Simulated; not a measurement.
## Charge state −3 of V_B in MgB2C2 (Pnnm)

One charge state (−3) of a vacancy in MgB2C2 (Pnnm), run in a cell of 80 host atoms with 1 B taken out.

Program: an electronic-structure code. Level of theory: plane-wave PAW DFT, PBEsol; relaxation and single points of a defect supercell at fixed charge in a uniform background. Results are calculated unless marked as measured.

## Step 1: The starting structure

The cell holds 79 atoms: 16 Mg, 31 B and 32 C. Cell: a = 8.529 Å, b = 8.529 Å, c = 11.064 Å, α = 90.0°, β = 90.0°, γ = 65.6°. It derives from MgB2C2 (space group Pnnm). Nearest the centre at fractional (0.423, 0.807, 0.500): C58 at 1.57 Å, C34 at 1.59 Å, C53 at 1.59 Å, Mg44 at 2.42 Å, Mg22 at 2.44 Å, Mg42 at 2.44 Å, B48 at 2.71 Å, B28 at 2.71 Å. The cell carries charge −3.

Structure file:

```xyz
79
Lattice="4.6170 7.1710 0.0000 -4.6170 7.1710 0.0000 0.0000 0.0000 11.0636" Properties=species:S:1:pos:R:3 pbc="T T T"
Mg   -2.3085    3.5855    1.3829
Mg    2.3085    3.5855    1.3829
Mg    0.0000    0.0000    0.0000
Mg    0.0000    7.1710    0.0000
B    -0.5350    5.2320    1.3829
B    -0.5350   12.4030    1.3829
B     0.5350    1.9390    1.3829
B     0.5350    9.1100    1.3829
B    -1.7735    8.8175    0.0000
B     2.8435    8.8175    0.0000
B    -2.8435    5.5245    0.0000
B     1.7735    5.5245    0.0000
C    -0.9958    1.5835    1.3829
C    -0.9958    8.7545    1.3829
C     0.9958    5.5875    1.3829
C     0.9958   12.7585    1.3829
C    -1.3128    5.1690    0.0000
C     3.3043    5.1690    0.0000
C    -3.3043    9.1730    0.0000
C     1.3128    9.1730    0.0000
Mg   -2.3085    3.5855    4.1488
Mg    2.3085    3.5855    4.1488
Mg    0.0000    0.0000    2.7659
Mg    0.0000    7.1710    2.7659
B    -0.5350    5.2320    4.1488
B    -0.5350   12.4030    4.1488
B     0.5350    1.9390    4.1488
B     0.5350    9.1100    4.1488
B    -1.7735    8.8175    2.7659
B     2.8435    8.8175    2.7659
B    -2.8435    5.5245    2.7659
B     1.7735    5.5245    2.7659
C    -0.9958    1.5835    4.1488
C    -0.9958    8.7545    4.1488
C     0.9958    5.5875    4.1488
C     0.9958   12.7585    4.1488
C    -1.3128    5.1690    2.7659
C     3.3043    5.1690    2.7659
C    -3.3043    9.1730    2.7659
C     1.3128    9.1730    2.7659
Mg   -2.3085    3.5855    6.9147
Mg    2.3085    3.5855    6.9147
Mg    0.0000    0.0000    5.5318
Mg    0.0000    7.1710    5.5318
B    -0.5350    5.2320    6.9147
B    -0.5350   12.4030    6.9147
B     0.5350    1.9390    6.9147
B     0.5350    9.1100    6.9147
B     2.8435    8.8175    5.5318
B    -2.8435    5.5245    5.5318
B     1.7735    5.5245    5.5318
C    -0.9958    1.5835    6.9147
C    -0.9958    8.7545    6.9147
C     0.9958    5.5875    6.9147
C     0.9958   12.7585    6.9147
C    -1.3128    5.1690    5.5318
C     3.3043    5.1690    5.5318
C    -3.3043    9.1730    5.5318
C     1.3128    9.1730    5.5318
Mg   -2.3085    3.5855    9.6806
Mg    2.3085    3.5855    9.6806
Mg    0.0000    0.0000    8.2977
Mg    0.0000    7.1710    8.2977
B    -0.5350    5.2320    9.6806
B    -0.5350   12.4030    9.6806
B     0.5350    1.9390    9.6806
B     0.5350    9.1100    9.6806
B    -1.7735    8.8175    8.2977
B     2.8435    8.8175    8.2977
B    -2.8435    5.5245    8.2977
B     1.7735    5.5245    8.2977
C    -0.9958    1.5835    9.6806
C    -0.9958    8.7545    9.6806
C     0.9958    5.5875    9.6806
C     0.9958   12.7585    9.6806
C    -1.3128    5.1690    8.2977
C     3.3043    5.1690    8.2977
C    -3.3043    9.1730    8.2977
C     1.3128    9.1730    8.2977
```

Known beforehand: the electronic dielectric constant, (10.49, 6.47, 9.37), and the static one, (15.98, 10.31, 13.23), computed on the host (DFPT, PBEsol).

The cell's shortest repeat is 8.5 Å.

## Step 2: Relaxation, PBEsol

Each atom starts 0.08 Å or so off its site in a random direction: a symmetric start keeps its symmetry, and would miss off-centre moves and Jahn–Teller distortions. Forces are taken at the zone centre alone. The cell holds 3 electrons more than the neutral one, with a uniform background that keeps it neutral on the whole.

qm3.relax/input.yaml reads:

```yaml
crystal:
  lattice:
    - [4.61704896, 7.1710112, 0.0]
    - [-4.61704896, 7.1710112, 0.0]
    - [0.0, 0.0, 2.76589616]
  atoms:
    - { symbol: Mg, position: [0.0, 0.5, 0.5] }
    - { symbol: Mg, position: [0.5, 0.0, 0.5] }
    - { symbol: Mg, position: [0.0, 0.0, 0.0] }
    - { symbol: Mg, position: [0.5, 0.5, 0.0] }
    - { symbol: B, position: [0.30686491, 0.42274145, 0.5] }
    - { symbol: B, position: [0.80686491, 0.92274145, 0.5] }
    - { symbol: B, position: [0.19313509, 0.07725855, 0.5] }
    - { symbol: B, position: [0.69313509, 0.57725855, 0.5] }
    - { symbol: B, position: [0.42274145, 0.80686491, 0.0] }
    - { symbol: B, position: [0.92274145, 0.30686491, 0.0] }
    - { symbol: B, position: [0.07725855, 0.69313509, 0.0] }
    - { symbol: B, position: [0.57725855, 0.19313509, 0.0] }
    - { symbol: C, position: [0.00257364, 0.21824658, 0.5] }
    - { symbol: C, position: [0.50257364, 0.71824658, 0.5] }
    - { symbol: C, position: [0.49742636, 0.28175342, 0.5] }
    - { symbol: C, position: [0.99742636, 0.78175342, 0.5] }
    - { symbol: C, position: [0.21824658, 0.50257364, 0.0] }
    - { symbol: C, position: [0.71824658, 0.00257364, 0.0] }
    - { symbol: C, position: [0.28175342, 0.99742636, 0.0] }
    - { symbol: C, position: [0.78175342, 0.49742636, 0.0] }
  supercell: [1, 1, 4]
  defects: [{ vacancy: 48 }]
total_charge: -3
basis:
  ecutwfc: 420
  xc_grid: 2
hamiltonian:
  xc: pbesol
kpoints:
  mp_grid: { grid: [1, 1, 1] }
scf:
  occupations: { method: fixed }
  max_iter: 60
output:
  forces: true
  charged_corrections:
    epsilon: [10.49, 6.47, 9.37]
    static_epsilon: [15.98, 10.31, 13.23]
relax:
  f_tol: 0.02
  max_steps: 80
  random_displacement: { amplitude: 0.08, seed: 3607 }
checkpoint:
  write: "../qm3.relax.run"
  compress: false
  write_wavefunctions: true
  write_every: 100000
```

The run is started by

```sh
> dft run input.yaml --threads 4 --pin off --max-ram 6594MiB --backend cpu --events-out ev --progress --plain --runs-dir out
```

Numbers of over 12 decimals in the logs are rounded to 6 here.

Log:

```text
[... repeated set-up lines and file paths are left out, and long positions are rounded to six places ...]
Engine: dft, aarch64-unknown-linux-gnu
Pseudopotentials: kind: paw
Pseudopotential: Mg, paw, valence charge 10, recommended cutoff 420 eV (normal), Mg.paw
Pseudopotential: B, paw, valence charge 3, recommended cutoff 420 eV (normal), B.paw
Pseudopotential: C, paw, valence charge 4, recommended cutoff 420 eV (normal), C.paw
Functional definition: PBEsol
  exchange = pbesol_x
  correlation = pbesol_c
Crystal: 79 atoms, lattice volume = 732.606 Å³
Basis set: ecut = 420 eV, 14317 PW (Γ), exchange–correlation on 120×120×150 points (8 copies of the dense FFT grid, shifted against one another)
Bands: 271, of which v1, the nominal top of the filled ones, is band 192 counted from 1 (191 counted from 0)
Symmetry: 1 space group operations
k-points: 1
Non-local potential: Mg, projectors of the file, l = 0: 3, l = 1: 2, l = 2: 1
Non-local potential: B, projectors of the file, l = 0: 2, l = 1: 2, l = 2: 1
Non-local potential: C, projectors of the file, l = 0: 2, l = 1: 2, l = 2: 1
PAW form: soft (Blöchl's): semilocal exchange-correlation on the pseudo side does not see the compensation charge
PAW frozen core: Mg, regenerated for the run's functional, and the local potential with it (the file was generated under x = pbe(κ = 0.804, μ = 0.219515), c = pbe(β = 0.066725))
PAW frozen core: B, regenerated for the run's functional, and the local potential with it (the file was generated under x = pbe(κ = 0.804, μ = 0.219515), c = pbe(β = 0.066725))
PAW frozen core: C, regenerated for the run's functional, and the local potential with it (the file was generated under x = pbe(κ = 0.804, μ = 0.219515), c = pbe(β = 0.066725))
PAW one-centre angular grid: Mg, 110 points (default); XC on 64 Gauss nodes
PAW one-centre angular grid: B, 110 points (default); XC on 64 Gauss nodes
PAW one-centre angular grid: C, 110 points (default); XC on 64 Gauss nodes
Initial density: superposition of atomic densities (neutral atoms scaled as one to the charged cell's electrons: chi_scale 0, normalization atom), corrected by the library's trained network
Initial wavefunctions: pseudopotential atomic-orbital guess
Functional: x = pbesol(κ = 0.804, μ = 0.123457), c = pbesol(β = 0.046)
SCF iter   1: F=—  HF=-43195.173987 eV  |F-HF|=—  |Δ(HF+E_count)|=         —  Δρ=2.38e-2  dr2=7.74e0  ethr=1.77e-3  ⟨swp⟩=5.0  Hψ=814  notcnv=0  defer=75
preconditioner: auto → Resta (q_TF=auto, 2.450 Å⁻¹)  ε∞=4.2  [insulator: Δε(μ)=0.312 eV  Ē_g=12.265 eV  n_scr=194 (ndim 8)  ℏωp=22.0 eV  f_vac=0.004  ε∞_Penn≈4.2]
SCF iter   2: F=—  HF=-43194.599810 eV  |F-HF|=—  |Δ(HF+E_count)|=   5.74e-1  Δρ=2.08e-2  dr2=8.63e0  ethr=1.77e-3  ⟨swp⟩=2.0  Hψ=309  notcnv=0  defer=76
SCF iter   3: F=—  HF=-43193.951021 eV  |F-HF|=—  |Δ(HF+E_count)|=   6.49e-1  Δρ=8.65e-3  dr2=9.34e-1  ethr=1.77e-3  ⟨swp⟩=3.0  Hψ=304  notcnv=0  defer=76
SCF iter   4: F=—  HF=-43193.763159 eV  |F-HF|=—  |Δ(HF+E_count)|=   1.88e-1  Δρ=4.25e-3  dr2=2.66e-1  ethr=2.43e-4  ⟨swp⟩=2.0  Hψ=292  notcnv=0  defer=77
SCF iter   5: F=—  HF=-43193.731750 eV  |F-HF|=—  |Δ(HF+E_count)|=   3.14e-2  Δρ=1.66e-3  dr2=3.65e-2  ethr=6.92e-5  ⟨swp⟩=2.0  Hψ=296  notcnv=0  defer=77
SCF iter   6: F=—  HF=-43193.727685 eV  |F-HF|=—  |Δ(HF+E_count)|=   4.06e-3  Δρ=6.68e-4  dr2=4.99e-3  ethr=9.52e-6  ⟨swp⟩=2.0  Hψ=250  notcnv=0  defer=77
SCF iter   7: F=—  HF=-43193.727553 eV  |F-HF|=—  |Δ(HF+E_count)|=   1.33e-4  Δρ=2.83e-4  dr2=6.20e-4  ethr=1.30e-6  ⟨swp⟩=2.0  Hψ=368  notcnv=0  defer=76
SCF iter   8: F=—  HF=-43193.727682 eV  |F-HF|=—  |Δ(HF+E_count)|=   1.30e-4  Δρ=1.35e-4  dr2=2.90e-4  ethr=1.61e-7  ⟨swp⟩=2.0  Hψ=283  notcnv=0  defer=77
SCF iter   9: F=—  HF=-43193.727691 eV  |F-HF|=—  |Δ(HF+E_count)|=   8.84e-6  Δρ=9.27e-5  dr2=1.13e-4  ethr=7.55e-8  ⟨swp⟩=2.0  Hψ=294  notcnv=0  defer=77
SCF iter  10: F=-43193.727686 eV  HF=-43193.727687 eV  |F-HF|=1.24e-6  |Δ(HF+E_count)|=   3.99e-6  Δρ=2.67e-5  dr2=8.00e-6  ethr=2.60e-9  ⟨swp⟩=3.0  Hψ=872  notcnv=0
SCF 1 converged in 10 iterations: F = -43193.727686 eV  dr2 = 8.00e-6
  greatest PAW one-centre occupation: 1.000 electrons in one spin orbital (limit 2), on the Mg atom at site 23 (counted from 0), in its partial waves of l = 0
relax step   1: F+E_penalty+E_count = -43193.72768573 eV  Δ(F+E_penalty+E_count) = +0.000e0 eV  max|allowed force component| = 4.216e0 eV/Å  Δτ_max = 0.0000 Å  (10 SCF iters, dr2 threshold 1.00e-5 eV, accepted)
[... the SCF cycles and remarks between the steps are left out from here to the last step ...]
relax step   2: F+E_penalty+E_count = -43198.99452924 eV  Δ(F+E_penalty+E_count) = -5.267e0 eV  max|allowed force component| = 2.277e0 eV/Å  Δτ_max = 0.1949 Å  (7 SCF iters, dr2 threshold 1.00e-4 eV, accepted)
relax step   3: F+E_penalty+E_count = -43200.97579644 eV  Δ(F+E_penalty+E_count) = -1.981e0 eV  max|allowed force component| = 5.905e-1 eV/Å  Δτ_max = 0.1988 Å  (7 SCF iters, dr2 threshold 1.00e-4 eV, accepted)
relax step   4: F+E_penalty+E_count = -43201.17595029 eV  Δ(F+E_penalty+E_count) = -2.002e-1 eV  max|allowed force component| = 2.888e-1 eV/Å  Δτ_max = 0.2000 Å  (6 SCF iters, dr2 threshold 2.35e-5 eV, accepted)
relax step   5: F+E_penalty+E_count = -43201.26083925 eV  Δ(F+E_penalty+E_count) = -8.489e-2 eV  max|allowed force component| = 1.581e-1 eV/Å  Δτ_max = 0.0561 Å  (7 SCF iters, dr2 threshold 5.61e-6 eV, accepted)
relax step   6: F+E_penalty+E_count = -43201.28809134 eV  Δ(F+E_penalty+E_count) = -2.725e-2 eV  max|allowed force component| = 2.507e-1 eV/Å  Δτ_max = 0.1692 Å  (6 SCF iters, dr2 threshold 5.98e-6 eV, accepted)
relax step   7: F+E_penalty+E_count = -43201.30603757 eV  Δ(F+E_penalty+E_count) = -1.795e-2 eV  max|allowed force component| = 9.533e-2 eV/Å  Δτ_max = 0.0724 Å  (5 SCF iters, dr2 threshold 1.88e-5 eV, accepted)
relax step   8: F+E_penalty+E_count = -43201.32251398 eV  Δ(F+E_penalty+E_count) = -1.648e-2 eV  max|allowed force component| = 1.137e-1 eV/Å  Δτ_max = 0.1359 Å  (7 SCF iters, dr2 threshold 1.31e-6 eV, accepted)
relax step   9: F+E_penalty+E_count = -43201.35016869 eV  Δ(F+E_penalty+E_count) = -2.765e-2 eV  max|allowed force component| = 2.063e-1 eV/Å  Δτ_max = 0.1736 Å  (7 SCF iters, dr2 threshold 1.87e-6 eV, accepted)
relax step  10: F+E_penalty+E_count = -43201.40438619 eV  Δ(F+E_penalty+E_count) = -5.422e-2 eV  max|allowed force component| = 3.075e-1 eV/Å  Δτ_max = 0.1953 Å  (5 SCF iters, dr2 threshold 4.25e-5 eV, accepted)
relax step  11: F+E_penalty+E_count = -43201.48565794 eV  Δ(F+E_penalty+E_count) = -8.127e-2 eV  max|allowed force component| = 3.553e-1 eV/Å  Δτ_max = 0.1941 Å  (5 SCF iters, dr2 threshold 9.46e-5 eV, accepted)
relax step  12: F+E_penalty+E_count = -43201.58273025 eV  Δ(F+E_penalty+E_count) = -9.707e-2 eV  max|allowed force component| = 3.230e-1 eV/Å  Δτ_max = 0.1917 Å  (5 SCF iters, dr2 threshold 1.00e-4 eV, accepted)
relax step  13: F+E_penalty+E_count = -43201.68100764 eV  Δ(F+E_penalty+E_count) = -9.828e-2 eV  max|allowed force component| = 3.678e-1 eV/Å  Δτ_max = 0.1908 Å  (5 SCF iters, dr2 threshold 8.62e-5 eV, accepted)
relax step  14: F+E_penalty+E_count = -43201.75725200 eV  Δ(F+E_penalty+E_count) = -7.624e-2 eV  max|allowed force component| = 3.718e-1 eV/Å  Δτ_max = 0.1951 Å  (5 SCF iters, dr2 threshold 1.00e-4 eV, accepted)
relax step  15: F+E_penalty+E_count = -43201.77412952 eV  Δ(F+E_penalty+E_count) = -1.688e-2 eV  max|allowed force component| = 1.196e-1 eV/Å  Δτ_max = 0.0693 Å  (5 SCF iters, dr2 threshold 1.00e-4 eV, accepted)
relax step  16: F+E_penalty+E_count = -43201.77536359 eV  Δ(F+E_penalty+E_count) = -1.234e-3 eV  max|allowed force component| = 1.333e-1 eV/Å  Δτ_max = 0.0298 Å  (6 SCF iters, dr2 threshold 1.48e-6 eV, accepted)
relax step  17: F+E_penalty+E_count = -43201.77857283 eV  Δ(F+E_penalty+E_count) = -3.209e-3 eV  max|allowed force component| = 2.170e-2 eV/Å  Δτ_max = 0.0154 Å  (6 SCF iters, dr2 threshold 1.84e-6 eV, accepted)
SCF iter   1: F=—  HF=-43201.778788 eV  |F-HF|=—  |Δ(HF+E_count)|=         —  Δρ=3.38e-4  dr2=5.89e-4  ethr=2.08e-6  ⟨swp⟩=4.0  Hψ=467  notcnv=0  defer=77
SCF iter   2: F=—  HF=-43201.778692 eV  |F-HF|=—  |Δ(HF+E_count)|=   9.57e-5  Δρ=1.74e-4  dr2=1.29e-4  ethr=1.53e-7  ⟨swp⟩=2.0  Hψ=290  notcnv=0  defer=75
SCF iter   3: F=—  HF=-43201.778672 eV  |F-HF|=—  |Δ(HF+E_count)|=   1.98e-5  Δρ=3.49e-5  dr2=1.52e-5  ethr=3.37e-8  ⟨swp⟩=2.0  Hψ=319  notcnv=0  defer=75
SCF iter   4: F=—  HF=-43201.778794 eV  |F-HF|=—  |Δ(HF+E_count)|=   1.22e-4  Δρ=1.37e-5  dr2=2.21e-6  ethr=3.96e-9  ⟨swp⟩=2.0  Hψ=307  notcnv=0  defer=75
SCF iter   5: F=—  HF=-43201.778794 eV  |F-HF|=—  |Δ(HF+E_count)|=   1.89e-7  Δρ=3.98e-6  dr2=1.13e-7  ethr=5.74e-10  ⟨swp⟩=2.0  Hψ=294  notcnv=0  defer=75
SCF iter   6: F=-43201.778794 eV  HF=-43201.778794 eV  |F-HF|=1.06e-9  |Δ(HF+E_count)|=   9.16e-9  Δρ=1.12e-6  dr2=1.14e-8  ethr=2.60e-11  ⟨swp⟩=4.0  Hψ=659  notcnv=0
SCF 18 converged in 6 iterations: F = -43201.778794 eV  dr2 = 1.14e-8
relax step  18: F+E_penalty+E_count = -43201.77879376 eV  Δ(F+E_penalty+E_count) = -2.209e-4 eV  max|allowed force component| = 8.638e-3 eV/Å  Δτ_max = 0.0047 Å  (6 SCF iters, accepted)
NSCF: frozen V_eff on 1 k-points
the band table was solved once a step of the walk had ended and its energy, with any forces and stress, was formed, with the checks that follow a solve (1251 applications of the Hamiltonian). They found nothing against the state; [...]
SCF converged after 6 iterations
Free energy (F): -43201.778794 eV
Harris-Foulkes:  -43201.778794 eV  (|F-HF|=1.06e-9)
Internal energy: -43201.778794 eV  (E = F + TS)
E sigma→0 (E₀):  -43201.778794 eV
Fermi energy:    8.723630 eV
--- Per-component energies (eV) ---
  E_band       = -4888.913908
  E_kinetic    = 5700.494389
  E_local      = -30300.375875  (includes V_loc(G=0)·N_el)
  E_nonlocal   = 2767.503132
  E_hartree    = 10698.940091
  E_xc         = -3035.140076
  E_vxc        = -3751.215844  (∫ρ·V_xc dr)
  E_paw        = -9878.501250  (= ΣΔE_a)
  E_vpaw       = -703.200949  (= ΣTr[D̂ρ^β])
  E_aug_tail   = 0.000141  (compensation charges beyond the density's cutoff)
  E_ewald      = -19156.772397
  E_core_change = 2.073051  (= ΣΔE_core)
  E_smearing   = -0.000000  (= −TS)
  E_closure    = 0.000000  (closes the sum)
  E_deformation_potential = -49.247864  (in the stress; not in F)
  Σ components = -43201.778794   (vs F -43201.778794, Δ=0.00e0)
--- Forces (eV/Å), atoms counted from 1 ---
  atom   1  Mg     0.00174448     0.00286953     0.00107159
  atom   2  Mg     0.00075549     0.00140368     0.00188246
  [... 19 atoms left out ...]
  atom  22  Mg     0.00125654     0.00355261    -0.00180803
  [... 4 atoms left out ...]
  atom  27  B     -0.00036681    -0.00821825    -0.00029720
  atom  28  B     -0.00339516    -0.00214226     0.00112998
  [... 5 atoms left out ...]
  atom  34  C     -0.00042601    -0.00059581    -0.00037746
  [... 7 atoms left out ...]
  atom  42  Mg     0.00192508     0.00336636     0.00180423
  [... 1 atom left out ...]
  atom  44  Mg     0.00335428    -0.00415720    -0.00216175
  [... 2 atoms left out ...]
  atom  47  B     -0.00048939    -0.00863773    -0.00002943
  atom  48  B     -0.00406031    -0.00087284    -0.00164170
  [... 4 atoms left out ...]
  atom  53  C      0.00066426    -0.00061957     0.00199578
  [... 4 atoms left out ...]
  atom  58  C     -0.00285825     0.00054551     0.00022241
  [... 21 atoms left out ...]
  max |Σ_I F_I| component: 6.75e-5 eV/Å
--- Charged-cell corrections in eV (Makov–Payne, q = -3.000 e, ε = [15.980, 10.310, 13.230]) ---
  F (periodic)     = -43201.778794  (uncorrected; the corrections below are reported, never added to it)
  E_corr1          = +1.536103  (monopole, q²α_M/2ε̄L, of the cell on which ε is isotropic)
  F Makov-Payne    = -43200.242691  (F + E_corr1; no measured alignment; for a localised charge, not one spread in a band: unchecked)
  no potential alignment in this run, which stands beside a crystal: run the host's input off dft write-host-input, and read the two finished runs by dft place-levels (neither reads a slab, a wire or a sheet, whose cell leaves a vacuum)
--- Band table (eV) ---
  k-point 0: bands = ["-67.1398", "-67.1272", "-67.1236", "-67.0853", [... 263 left out ...] "17.1255", "17.2531", "17.2727", "17.4107"]
--- Relaxed structure (18 steps of the walk, 18 accepted, 0 SCFs on fresh bases) ---
  F+E_penalty+E_count = -43201.77879376 eV   max|allowed force component| = 8.638e-3 eV/Å
  atoms:
    - { symbol: Mg, position: [0.005534, 0.495348, 0.124809] }
    - { symbol: Mg, position: [0.498065, -0.003654, 0.125876] }
    [... 19 atoms left out ...]
    - { symbol: Mg, position: [0.503317, -0.028615, 0.380101] }
    [... 4 atoms left out ...]
    - { symbol: B, position: [0.192870, 0.084597, 0.375744] }
    - { symbol: B, position: [0.696911, 0.580030, 0.374966] }
    [... 5 atoms left out ...]
    - { symbol: C, position: [0.512527, 0.706567, 0.357901] }
    [... 7 atoms left out ...]
    - { symbol: Mg, position: [0.503291, -0.028541, 0.619065] }
    [... 1 atom left out ...]
    - { symbol: Mg, position: [0.343838, 0.742211, 0.499604] }
    [... 2 atoms left out ...]
    - { symbol: B, position: [0.192869, 0.084606, 0.623409] }
    - { symbol: B, position: [0.696922, 0.580028, 0.624184] }
    [... 4 atoms left out ...]
    - { symbol: C, position: [0.512556, 0.706607, 0.641253] }
    [... 4 atoms left out ...]
    - { symbol: C, position: [0.281712, 1.032733, 0.499577] }
    [... 21 atoms left out ...]
```

Run time: 61 s. Hardware: 4 threads of Arm Neoverse V2, shared host; peak memory 0.92 GiB.

Step by step:

```csv
step,energy less that of the first step (eV),largest force component (eV/Å)
1,0.0000,4.2164
2,-5.2668,2.2768
3,-7.2481,0.5905
4,-7.4483,0.2888
5,-7.5332,0.1581
6,-7.5604,0.2507
7,-7.5784,0.0953
8,-7.5948,0.1137
9,-7.6225,0.2063
10,-7.6767,0.3075
11,-7.7580,0.3553
12,-7.8550,0.3230
13,-7.9533,0.3678
14,-8.0296,0.3718
15,-8.0464,0.1196
16,-8.0477,0.1333
17,-8.0509,0.0217
18,-8.0511,0.0086
```

The atoms that moved most (Å, from the sites as typed, ahead of the random displacement, the mean shift of all atoms taken out):

```csv
atom,dx,dy,dz,length
Mg44,-1.834,0.620,0.000,1.936
C58,-0.158,0.255,0.000,0.300
Mg22,0.153,-0.179,0.061,0.243
Mg42,0.153,-0.179,-0.061,0.243
Mg24,0.161,0.001,0.147,0.218
Mg63,0.161,0.001,-0.148,0.218
C34,0.106,-0.010,-0.185,0.213
C53,0.105,-0.009,0.184,0.213
```

The largest force component ends at 0.0086 eV/Å, within the tolerance of 0.02 eV/Å. The energy fell by 8.05 eV, counted from the randomly displaced start.

The atoms nearest to the centre after the run:

```csv
atom,distance (Å)
Mg44,1.032
C53,1.794
C58,1.800
C34,1.802
Mg42,2.231
Mg22,2.236
B48,2.712
B28,2.717
B47,2.734
B27,2.739
```

(Part 1 of 2 ends here.)

[Logs are printed without paths, hosts, clocks, repeated set-up lines and the standing remarks that a program may print on its own settings, such as how far it seeks lower states.]

[Hosts, paths, dates, database ids (printed as entryN), source tags and the programs' standing remarks are cut or masked in the printed files.]

[A defect's name tells the site on which it was built; relaxed atoms can leave that site.]

[For some hosts the program warned that the k-mesh of the response run may be too coarse for force constants and the static dielectric constant; such warnings are not shown here.]
